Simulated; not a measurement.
# Ca3Co2O6: parallel and opposed starts, part 2 of 2

Does Ca3Co2O6 prefer parallel or opposed moments?

Plane-wave spin-polarised DFT; first run at PBEsol with U = 3.5 eV on Co d; each input names its own settings.

So far. Step 2 (Start 1: ferro ++++): The run ends ferromagnetic, with moments up to 2.86 μB; some typed moments fell under 0.15 μB.

## 3. Run 2 (antiferro ++−−)

Level of this step: PBEsol with U = 3.5 eV on Co d; plane-wave spin-polarised DFT, collinear, default PAW files, self-consistent single point.

Now an order with opposed moments, at the same cutoff and smearing.

To compare like with like, the orbital state of the lowest run so far is carried over.

Input file input.yaml:

```yaml
crystal:
  lattice:
    - [4.5212982328, 2.6103727518, 3.4696442475]
    - [-4.5212982328, 2.6103727518, 3.4696442475]
    - [0.0, -5.2207455036, 3.4696442475]
  atoms:
    - { symbol: Ca, position: [0.61876144, 0.25, 0.88123856] }
    - { symbol: Ca, position: [0.25, 0.88123856, 0.61876144] }
    - { symbol: Ca, position: [0.88123856, 0.61876144, 0.25] }
    - { symbol: Ca, position: [0.38123856, 0.75, 0.11876144] }
    - { symbol: Ca, position: [0.11876144, 0.38123856, 0.75] }
    - { symbol: Ca, position: [0.75, 0.11876144, 0.38123856] }
    - { symbol: Co, position: [0.0, 0.0, 0.0], spin: 3.0 }
    - { symbol: Co, position: [0.5, 0.5, 0.5], spin: 3.0 }
    - { symbol: Co, position: [0.25, 0.25, 0.25], spin: -3.0 }
    - { symbol: Co, position: [0.75, 0.75, 0.75], spin: -3.0 }
    - { symbol: O, position: [0.78899049, 0.46200901, 0.59328785] }
    - { symbol: O, position: [0.59328785, 0.78899049, 0.46200901] }
    - { symbol: O, position: [0.46200901, 0.59328785, 0.78899049] }
    - { symbol: O, position: [0.03799099, 0.71100951, 0.90671215] }
    - { symbol: O, position: [0.90671215, 0.03799099, 0.71100951] }
    - { symbol: O, position: [0.71100951, 0.90671215, 0.03799099] }
    - { symbol: O, position: [0.21100951, 0.53799099, 0.40671215] }
    - { symbol: O, position: [0.40671215, 0.21100951, 0.53799099] }
    - { symbol: O, position: [0.53799099, 0.40671215, 0.21100951] }
    - { symbol: O, position: [0.96200901, 0.28899049, 0.09328785] }
    - { symbol: O, position: [0.28899049, 0.09328785, 0.96200901] }
    - { symbol: O, position: [0.09328785, 0.96200901, 0.28899049] }
magnetization:
  spin_polarized: true
kpoints:
  mp_grid: { grid: [6, 6, 6] }
hamiltonian:
  xc: pbesol
  hubbard:
    occupation_matrices:
      a6_more:
        matrix:
          - [0.9925, 0.0, 0.0, 0.0, 0.0]
          - [0.0, 0.5551, 0.0001, -0.2633, 0.0926]
          - [0.0, 0.0001, 0.5551, 0.0926, 0.2634]
          - [0.0, -0.2633, 0.0926, 0.813, 0.0]
          - [0.0, 0.0926, 0.2634, 0.0, 0.8128]
      a6_less:
        matrix:
          - [0.9499, -0.0001, -0.0001, 0.0001, 0.0001]
          - [-0.0001, 0.5795, 0.0, -0.2589, 0.0867]
          - [-0.0001, 0.0, 0.5791, 0.0867, 0.2588]
          - [0.0001, -0.2589, 0.0867, 0.7884, -0.0001]
          - [0.0001, 0.0867, 0.2588, -0.0001, 0.7888]
      a7_more:
        matrix:
          - [0.9925, 0.0, 0.0, 0.0, 0.0]
          - [0.0, 0.5552, 0.0, 0.2633, 0.0926]
          - [0.0, 0.0, 0.555, 0.0926, -0.2633]
          - [0.0, 0.2633, 0.0926, 0.8129, -0.0001]
          - [0.0, 0.0926, -0.2633, -0.0001, 0.8129]
      a7_less:
        matrix:
          - [0.9499, -0.0001, 0.0, 0.0, 0.0002]
          - [-0.0001, 0.5792, 0.0002, 0.2589, 0.0867]
          - [0.0, 0.0002, 0.5794, 0.0867, -0.2588]
          - [0.0, 0.2589, 0.0867, 0.7888, 0.0002]
          - [0.0002, 0.0867, -0.2588, 0.0002, 0.7884]
      a8_more:
        matrix:
          - [0.9974, 0.0, 0.0, -0.0001, 0.0]
          - [0.0, 0.9965, 0.0, 0.0001, -0.0002]
          - [0.0, 0.0, 0.9965, 0.0, 0.0001]
          - [-0.0001, 0.0001, 0.0, 0.9964, -0.0002]
          - [0.0, -0.0002, 0.0001, -0.0002, 0.997]
      a8_less:
        matrix:
          - [0.1408, 0.0072, -0.0088, -0.0117, -0.0021]
          - [0.0072, 0.383, 0.0076, -0.034, 0.0046]
          - [-0.0088, 0.0076, 0.413, -0.1052, -0.0338]
          - [-0.0117, -0.034, -0.1052, 0.907, 0.2138]
          - [-0.0021, 0.0046, -0.0338, 0.2138, 0.2129]
      a9_more:
        matrix:
          - [0.9974, 0.0, 0.0, 0.0001, 0.0]
          - [0.0, 0.9965, 0.0, -0.0001, 0.0]
          - [0.0, 0.0, 0.9965, -0.0002, -0.0001]
          - [0.0001, -0.0001, -0.0002, 0.997, 0.0002]
          - [0.0, 0.0, -0.0001, 0.0002, 0.9964]
      a9_less:
        matrix:
          - [0.1408, -0.004, 0.0107, 0.004, -0.0112]
          - [-0.004, 0.4121, -0.0092, 0.0307, -0.1071]
          - [0.0107, -0.0092, 0.3839, 0.0066, 0.0305]
          - [0.004, 0.0307, 0.0066, 0.2013, -0.1937]
          - [-0.0112, -0.1071, 0.0305, -0.1937, 0.9186]
    sites:
      - { site: 6, l: d, u_eff: 3.5, starting_ns: [{ spin: up, occupation_matrix: a6_more }, { spin: down, occupation_matrix: a6_less }] }
      - { site: 7, l: d, u_eff: 3.5, starting_ns: [{ spin: up, occupation_matrix: a7_more }, { spin: down, occupation_matrix: a7_less }] }
      - { site: 8, l: d, u_eff: 3.5, starting_ns: [{ spin: up, occupation_matrix: a8_less }, { spin: down, occupation_matrix: a8_more }] }
      - { site: 9, l: d, u_eff: 3.5, starting_ns: [{ spin: up, occupation_matrix: a9_less }, { spin: down, occupation_matrix: a9_more }] }
scf:
  occupations: { method: fermi_dirac, width: 0.05 }
  lower_state_search: "off"
checkpoint:
  write: ground.run
  compress: false
  write_wavefunctions: false
  write_every: 100000
```

Started as:

```
> dft run input.yaml --threads 32 --pin off --max-ram 92160MiB --backend cuda --events-out ev --progress --plain --runs-dir out --max-vram 78GiB
```

Numbers of over 12 decimals in the logs are rounded to 6 here.

The program printed:

```text
Warning: crystal.symmetry: narrowed to the stabiliser of the occupation matrices — unitary ops 12 → 1; lowered by the specified shells (site 6, l: d), (site 7, l: d), (site 8, l: d), (site 9, l: d); largest admitted image defect 4.4e-16, smallest excluded 1.0e-4 — at a rounding scale rather than a splitting's, so precision (not physics) most likely lowered the group: (i) a fixed point transcribed at too few decimals — re-emit the block at full precision (to 7 decimals or more, rounded to nearest) from a symmetrised source (a converged report's `n_mat` / `n_mat_spinor`) (of a frozen-density pass: [rest of the remark cut]
[...]
GPU FFT provider: cuFFT
GPU libraries: cuBLAS 13.8.1, cuFFT 12.4.0, cuSOLVER 12.3.2
[...]
Crystal: 22 atoms, lattice volume = 245.698 Å³
Basis set: ecut = 420 eV, 4805 PW (Γ)
Bands: 128, of which v1, the nominal top of the filled ones, is band 100 counted from 1 (99 counted from 0)
Symmetry: 1 space group operations
k-points: 112 of 216 (time reversal used)
[...]
Starting moments: Σ|m| = 12 μB on 4 of 22 sites
[...]
GPU buffer pool allocated for 91125 grid points (all kernels)
[...]
SCF iter   1: F=—  HF=-37878.578567 eV  |F-HF|=—  |Δ(HF+E_count)|=         —  Δρ=1.52e-1 (↑9.18e-2 ↓1.52e-1)  dr2=4.44e1  dr2_m=2.32e1  M=-7.983 μB ∫|m|=9.978 μB  β_m=0.30  ethr=3.10e-3  ⟨swp⟩=6.6  Hψ=118016  notcnv=0  defer=2478
[...]
SCF iter  21: F=-37873.809955 eV  HF=-37873.809955 eV  |F-HF|=2.45e-8  |Δ(HF+E_count)|=   6.08e-8  Δρ=3.62e-6 (↑3.62e-6 ↓2.25e-6)  dr2=3.80e-8  dr2_m=8.17e-9  M=-8.000 μB ∫|m|=8.133 μB  ethr=5.00e-11  ⟨swp⟩=2.0  Hψ=75250  notcnv=0
SCF 1 converged in 21 iterations: F = -37873.809955 eV  dr2 = 3.80e-8
[...]
SCF converged after 21 iterations
Magnetization: -8.0000 μB (96.0000 up, 104.0000 down)
Absolute magnetization: 8.1581 μB (∫|ρ↑−ρ↓|, with the PAW one-centre terms)
[...]
Per-site moments (μB) at R_I (Å): [(-0.00475039, 0.963454), (-0.00490271, 0.963454), (-0.00498124, 0.963454), (-0.00498128, 0.963454), (-0.00475042, 0.963454), (-0.00490272, 0.963454), (-0.054896, 0.787092), (-0.054901, 0.787092), (-2.861166, 0.844915), (-2.861157, 0.844915), (-0.125939, 0.787092), (-0.145886, 0.787092), (-0.131788, 0.787092), (-0.136809, 0.787092), (-0.123844, 0.787092), (-0.143022, 0.787092), (-0.143022, 0.787092), (-0.123843, 0.787092), (-0.136806, 0.787092), (-0.131787, 0.787092), (-0.125939, 0.787092), (-0.145886, 0.787092)]
Free energy (F): -37873.809955 eV
[...]
Internal energy: -37873.809943 eV  (E = F + TS)
E sigma→0 (E₀):  -37873.809949 eV
Entropy (-TS):   -0.000012 eV (-0.001 meV/atom)
Fermi energy:    10.607871 eV
[...]
--- Specified on-site occupations, and those of the state reported ---
  electrons in the specified blocks: 28.9094 specified, 28.9095 found
  site 7 (l=d) ↓: largest change of an orbital's occupation 0.0426; electrons 3.6857 specified, 3.7286 found; spectral distance 0.0517
[...]
site 7 (l=d) ↑: largest change of an orbital's occupation 0.0426; electrons 3.7285 specified, 3.6857 found; spectral distance 0.0516
[...]
Occupation matrices written to <dir>
```

Run time: 10 s. Hardware: 1 × NVIDIA GB200 with 32 threads of Arm Neoverse V2, shared host; peak memory 1.9 GiB; 2.8 min of CPU time.

Site moment by atom:

| atom | site moment (μB) |
| --- | --- |
| Ca1 | 0.00 |
| Ca2 | 0.00 |
| Ca3 | 0.00 |
| Ca4 | 0.00 |
| Ca5 | 0.00 |
| Ca6 | 0.00 |
| Co7 | -0.05 |
| Co8 | -0.05 |
| Co9 | -2.86 |
| Co10 | -2.86 |
| O11 | -0.13 |
| O12 | -0.15 |
| O13 | -0.13 |
| O14 | -0.14 |
| O15 | -0.12 |
| O16 | -0.14 |
| O17 | -0.14 |
| O18 | -0.12 |
| O19 | -0.14 |
| O20 | -0.13 |
| O21 | -0.13 |
| O22 | -0.15 |

The run ends ferromagnetic, with moments up to 2.86 μB; some typed moments fell under 0.15 μB.

## 4. Start 3: antiferro +−+−

A self-consistent run from these starting moments shows which magnetic state they lead to.

The shells start from the occupation matrices of the lowest run so far, in the hope that the orders share one orbital state.

input.yaml: that of step 3 with these lines changed.

```diff
@@ -13,4 +13,4 @@
     - { symbol: Co, position: [0.0, 0.0, 0.0], spin: 3.0 }
-    - { symbol: Co, position: [0.5, 0.5, 0.5], spin: 3.0 }
-    - { symbol: Co, position: [0.25, 0.25, 0.25], spin: -3.0 }
+    - { symbol: Co, position: [0.5, 0.5, 0.5], spin: -3.0 }
+    - { symbol: Co, position: [0.25, 0.25, 0.25], spin: 3.0 }
     - { symbol: Co, position: [0.75, 0.75, 0.75], spin: -3.0 }
@@ -46,6 +46,6 @@
           - [0.9499, -0.0001, -0.0001, 0.0001, 0.0001]
-          - [-0.0001, 0.5795, 0.0, -0.2589, 0.0867]
+          - [-0.0001, 0.5795, 0.0, -0.2588, 0.0868]
           - [-0.0001, 0.0, 0.5791, 0.0867, 0.2588]
-          - [0.0001, -0.2589, 0.0867, 0.7884, -0.0001]
-          - [0.0001, 0.0867, 0.2588, -0.0001, 0.7888]
+          - [0.0001, -0.2588, 0.0867, 0.7884, -0.0001]
+          - [0.0001, 0.0868, 0.2588, -0.0001, 0.7888]
       a7_more:
@@ -54,4 +54,4 @@
           - [0.0, 0.5552, 0.0, 0.2633, 0.0926]
-          - [0.0, 0.0, 0.555, 0.0926, -0.2633]
-          - [0.0, 0.2633, 0.0926, 0.8129, -0.0001]
+          - [0.0, 0.0, 0.555, 0.0925, -0.2633]
+          - [0.0, 0.2633, 0.0925, 0.8129, -0.0001]
           - [0.0, 0.0926, -0.2633, -0.0001, 0.8129]
@@ -60,5 +60,5 @@
           - [0.9499, -0.0001, 0.0, 0.0, 0.0002]
-          - [-0.0001, 0.5792, 0.0002, 0.2589, 0.0867]
-          - [0.0, 0.0002, 0.5794, 0.0867, -0.2588]
-          - [0.0, 0.2589, 0.0867, 0.7888, 0.0002]
+          - [-0.0001, 0.5792, 0.0002, 0.2588, 0.0867]
+          - [0.0, 0.0002, 0.5794, 0.0868, -0.2588]
+          - [0.0, 0.2588, 0.0868, 0.7888, 0.0002]
           - [0.0002, 0.0867, -0.2588, 0.0002, 0.7884]
@@ -73,7 +73,7 @@
         matrix:
-          - [0.1408, 0.0072, -0.0088, -0.0117, -0.0021]
-          - [0.0072, 0.383, 0.0076, -0.034, 0.0046]
-          - [-0.0088, 0.0076, 0.413, -0.1052, -0.0338]
-          - [-0.0117, -0.034, -0.1052, 0.907, 0.2138]
-          - [-0.0021, 0.0046, -0.0338, 0.2138, 0.2129]
+          - [0.1408, 0.0073, -0.0087, -0.0121, -0.0022]
+          - [0.0073, 0.3829, 0.0076, -0.034, 0.0046]
+          - [-0.0087, 0.0076, 0.413, -0.1052, -0.0338]
+          - [-0.0121, -0.034, -0.1052, 0.9071, 0.2137]
+          - [-0.0022, 0.0046, -0.0338, 0.2137, 0.2128]
       a9_more:
@@ -87,11 +87,11 @@
         matrix:
-          - [0.1408, -0.004, 0.0107, 0.004, -0.0112]
-          - [-0.004, 0.4121, -0.0092, 0.0307, -0.1071]
-          - [0.0107, -0.0092, 0.3839, 0.0066, 0.0305]
-          - [0.004, 0.0307, 0.0066, 0.2013, -0.1937]
-          - [-0.0112, -0.1071, 0.0305, -0.1937, 0.9186]
+          - [0.1408, -0.0039, 0.0107, 0.0041, -0.0116]
+          - [-0.0039, 0.4121, -0.0092, 0.0307, -0.1071]
+          - [0.0107, -0.0092, 0.3838, 0.0065, 0.0305]
+          - [0.0041, 0.0307, 0.0065, 0.2014, -0.1938]
+          - [-0.0116, -0.1071, 0.0305, -0.1938, 0.9185]
     sites:
       - { site: 6, l: d, u_eff: 3.5, starting_ns: [{ spin: up, occupation_matrix: a6_more }, { spin: down, occupation_matrix: a6_less }] }
-      - { site: 7, l: d, u_eff: 3.5, starting_ns: [{ spin: up, occupation_matrix: a7_more }, { spin: down, occupation_matrix: a7_less }] }
-      - { site: 8, l: d, u_eff: 3.5, starting_ns: [{ spin: up, occupation_matrix: a8_less }, { spin: down, occupation_matrix: a8_more }] }
+      - { site: 7, l: d, u_eff: 3.5, starting_ns: [{ spin: up, occupation_matrix: a7_less }, { spin: down, occupation_matrix: a7_more }] }
+      - { site: 8, l: d, u_eff: 3.5, starting_ns: [{ spin: up, occupation_matrix: a8_more }, { spin: down, occupation_matrix: a8_less }] }
       - { site: 9, l: d, u_eff: 3.5, starting_ns: [{ spin: up, occupation_matrix: a9_less }, { spin: down, occupation_matrix: a9_more }] }
```

The program printed:

```text
[...]
GPU FFT provider: cuFFT
GPU libraries: cuBLAS 13.8.1, cuFFT 12.4.0, cuSOLVER 12.3.2
[...]
Crystal: 22 atoms, lattice volume = 245.698 Å³
Basis set: ecut = 420 eV, 4805 PW (Γ)
Bands: 128, of which v1, the nominal top of the filled ones, is band 100 counted from 1 (99 counted from 0)
Symmetry: 1 space group operations
k-points: 112 of 216 (time reversal used)
[...]
Free energy (F): -37873.800338 eV
[...]
Internal energy: -37873.800332 eV  (E = F + TS)
E sigma→0 (E₀):  -37873.800335 eV
Entropy (-TS):   -0.000006 eV (-0.000 meV/atom)
Fermi energy:    10.577857 eV
[...]
--- Specified on-site occupations, and those of the state reported ---
  electrons in the specified blocks: 28.9092 specified, 28.9087 found
[...]
Occupation matrices written to <dir>
[key lines of the parts left out:]
SCF converged after 24 iterations
Magnetization: -0.0000 μB (100.0000 up, 100.0000 down)
```

It took 15 s on 1 × NVIDIA GB200 with 32 threads; peak memory 2 GiB.

Site moment by atom:

| atom | site moment (μB) |
| --- | --- |
| Ca1 | 0.01 |
| Ca2 | 0.01 |
| Ca3 | 0.01 |
| Ca4 | -0.01 |
| Ca5 | -0.01 |
| Ca6 | -0.01 |
| Co7 | 0.00 |
| Co8 | 0.00 |
| Co9 | 2.86 |
| Co10 | -2.86 |
| O11 | -0.12 |
| O12 | -0.14 |
| O13 | -0.13 |
| O14 | -0.13 |
| O15 | -0.12 |
| O16 | -0.14 |
| O17 | 0.14 |
| O18 | 0.12 |
| O19 | 0.13 |
| O20 | 0.13 |
| O21 | 0.12 |
| O22 | 0.14 |

The run ends antiferromagnetic, with moments up to 2.86 μB; some typed moments fell under 0.15 μB, 0.437 meV an atom above the first run in free energy.

## 5. Start 4: ferri +++−

The density is converged from the given moments; the state reached depends on that start.

To compare like with like, the orbital state of the lowest run so far is carried over.

input.yaml: that of step 4 with these lines changed.

```diff
@@ -13,3 +13,3 @@
     - { symbol: Co, position: [0.0, 0.0, 0.0], spin: 3.0 }
-    - { symbol: Co, position: [0.5, 0.5, 0.5], spin: -3.0 }
+    - { symbol: Co, position: [0.5, 0.5, 0.5], spin: 3.0 }
     - { symbol: Co, position: [0.25, 0.25, 0.25], spin: 3.0 }
@@ -94,3 +94,3 @@
       - { site: 6, l: d, u_eff: 3.5, starting_ns: [{ spin: up, occupation_matrix: a6_more }, { spin: down, occupation_matrix: a6_less }] }
-      - { site: 7, l: d, u_eff: 3.5, starting_ns: [{ spin: up, occupation_matrix: a7_less }, { spin: down, occupation_matrix: a7_more }] }
+      - { site: 7, l: d, u_eff: 3.5, starting_ns: [{ spin: up, occupation_matrix: a7_more }, { spin: down, occupation_matrix: a7_less }] }
       - { site: 8, l: d, u_eff: 3.5, starting_ns: [{ spin: up, occupation_matrix: a8_more }, { spin: down, occupation_matrix: a8_less }] }
```

The program printed:

```text
[...]
GPU FFT provider: cuFFT
GPU libraries: cuBLAS 13.8.1, cuFFT 12.4.0, cuSOLVER 12.3.2
[...]
Crystal: 22 atoms, lattice volume = 245.698 Å³
Basis set: ecut = 420 eV, 4805 PW (Γ)
Bands: 128, of which v1, the nominal top of the filled ones, is band 100 counted from 1 (99 counted from 0)
Symmetry: 1 space group operations
k-points: 112 of 216 (time reversal used)
[...]
Free energy (F): -37873.800338 eV
[...]
Internal energy: -37873.800332 eV  (E = F + TS)
E sigma→0 (E₀):  -37873.800335 eV
Entropy (-TS):   -0.000006 eV (-0.000 meV/atom)
Fermi energy:    10.577836 eV
[...]
--- Specified on-site occupations, and those of the state reported ---
  electrons in the specified blocks: 28.9092 specified, 28.9087 found
[...]
Occupation matrices written to <dir>
[key lines of the parts left out:]
SCF converged after 24 iterations
Magnetization: -0.0000 μB (100.0000 up, 100.0000 down)
```

Run time: 21 s. Hardware: 1 × NVIDIA GB200 with 32 threads; peak memory 1.8 GiB.

The run ends antiferromagnetic, with moments up to 2.86 μB; some typed moments fell under 0.15 μB, 0.437 meV an atom above the first run in free energy.

## 6. Start 5: ferro ++++

An open shell under U can end in several orbital states, so this order is run again from the occupation matrices of the lowest run so far.

input.yaml: that of step 5 with these lines changed.

```diff
@@ -15,3 +15,3 @@
     - { symbol: Co, position: [0.25, 0.25, 0.25], spin: 3.0 }
-    - { symbol: Co, position: [0.75, 0.75, 0.75], spin: -3.0 }
+    - { symbol: Co, position: [0.75, 0.75, 0.75], spin: 3.0 }
     - { symbol: O, position: [0.78899049, 0.46200901, 0.59328785] }
@@ -96,3 +96,3 @@
       - { site: 8, l: d, u_eff: 3.5, starting_ns: [{ spin: up, occupation_matrix: a8_more }, { spin: down, occupation_matrix: a8_less }] }
-      - { site: 9, l: d, u_eff: 3.5, starting_ns: [{ spin: up, occupation_matrix: a9_less }, { spin: down, occupation_matrix: a9_more }] }
+      - { site: 9, l: d, u_eff: 3.5, starting_ns: [{ spin: up, occupation_matrix: a9_more }, { spin: down, occupation_matrix: a9_less }] }
 scf:
```

The program printed:

```text
[...]
GPU FFT provider: cuFFT
GPU libraries: cuBLAS 13.8.1, cuFFT 12.4.0, cuSOLVER 12.3.2
[...]
Crystal: 22 atoms, lattice volume = 245.698 Å³
Basis set: ecut = 420 eV, 4805 PW (Γ)
Bands: 128, of which v1, the nominal top of the filled ones, is band 100 counted from 1 (99 counted from 0)
Symmetry: 1 space group operations
k-points: 112 of 216 (time reversal used)
[...]
Free energy (F): -37873.809955 eV
[...]
Internal energy: -37873.809943 eV  (E = F + TS)
E sigma→0 (E₀):  -37873.809949 eV
Entropy (-TS):   -0.000012 eV (-0.001 meV/atom)
Fermi energy:    10.607838 eV
[...]
--- Specified on-site occupations, and those of the state reported ---
  electrons in the specified blocks: 28.9092 specified, 28.9095 found
[...]
Occupation matrices written to <dir>
[key lines of the parts left out:]
SCF converged after 24 iterations
Magnetization: 8.0000 μB (104.0000 up, 96.0000 down)
```

Run time: 11 s. Hardware: 1 × NVIDIA GB200 with 32 threads; peak memory 2 GiB; 3.2 min of CPU time.

The run ends ferromagnetic, with moments up to 2.86 μB; some typed moments fell under 0.15 μB.

It ends on the same state as the earlier run of this order.

## 7. Ranking

Lowest of the starts tried; no proof of the ground state; magnetic atoms are those with over 0.25 μB in the lowest state with moments; «order kept» is no where a typed moment turned over or fell under 0.15 μB. Ranking, by row:

```csv
typed order,final state,order kept,energy over the lowest (meV an atom),energy (meV a magnetic atom),largest moment (μB),net moment (μB a cell),atoms
antiferro ++--,ferromagnetic,no,0,0,2.861,-8,22
ferro ++++,ferromagnetic,no,0,0,2.861,8,22
ferri +++-,antiferromagnetic,no,0.437,4.808,2.861,0,22
antiferro +-+-,antiferromagnetic,no,0.437,4.809,2.861,0,22
```

## 8. What came out

```json
{"lowest state found": "ferromagnetic (typed antiferro ++−−)", "largest site moment in that state": "2.86 μB", "net moment a cell in that state": "-8 μB", "next state": "antiferromagnetic, 4.81 meV a magnetic atom higher"}
```

In words: Of the runs that finished, the ferromagnetic state from the start «antiferro ++−−» lies lowest, with moments up to 2.86 μB, 4.8 meV a magnetic atom below the next, an antiferromagnetic state. A coupling run on the lowest state with moments reads a negative rotation (-5.9 meV a cell at q = (0.33, 0.33, 0.33) of its cell, a point of a coarse mesh), so another order, collinear or not, may lie lower; for orders in the ranking the self-consistent energies outweigh this reading.

To bear in mind: Only 2 distinct collinear end states were compared; further patterns, canted and longer-period orders are not in the ranking. The cell is a computed entry of a database, at its computed volume; whether it is the phase that this substance takes at low temperature was not checked, so the results belong to this structure alone. The program's own search for lower states was off in the run that this rests on.

[Logs and program files are shortened in this print: banners, set-up blocks, solver, clock and traceback lines can be left out without a mark of their own.]

[Logs are printed without paths, hosts, clocks, repeated set-up lines and the standing remarks that a program may print on its own settings, such as how far it seeks lower states.]

[Hosts, paths, dates, database ids (printed as entryN), source tags and the programs' standing remarks are cut or masked in the printed files.]

[Where a cell is said to come from a database of computed structures, the database is the Materials Project.]
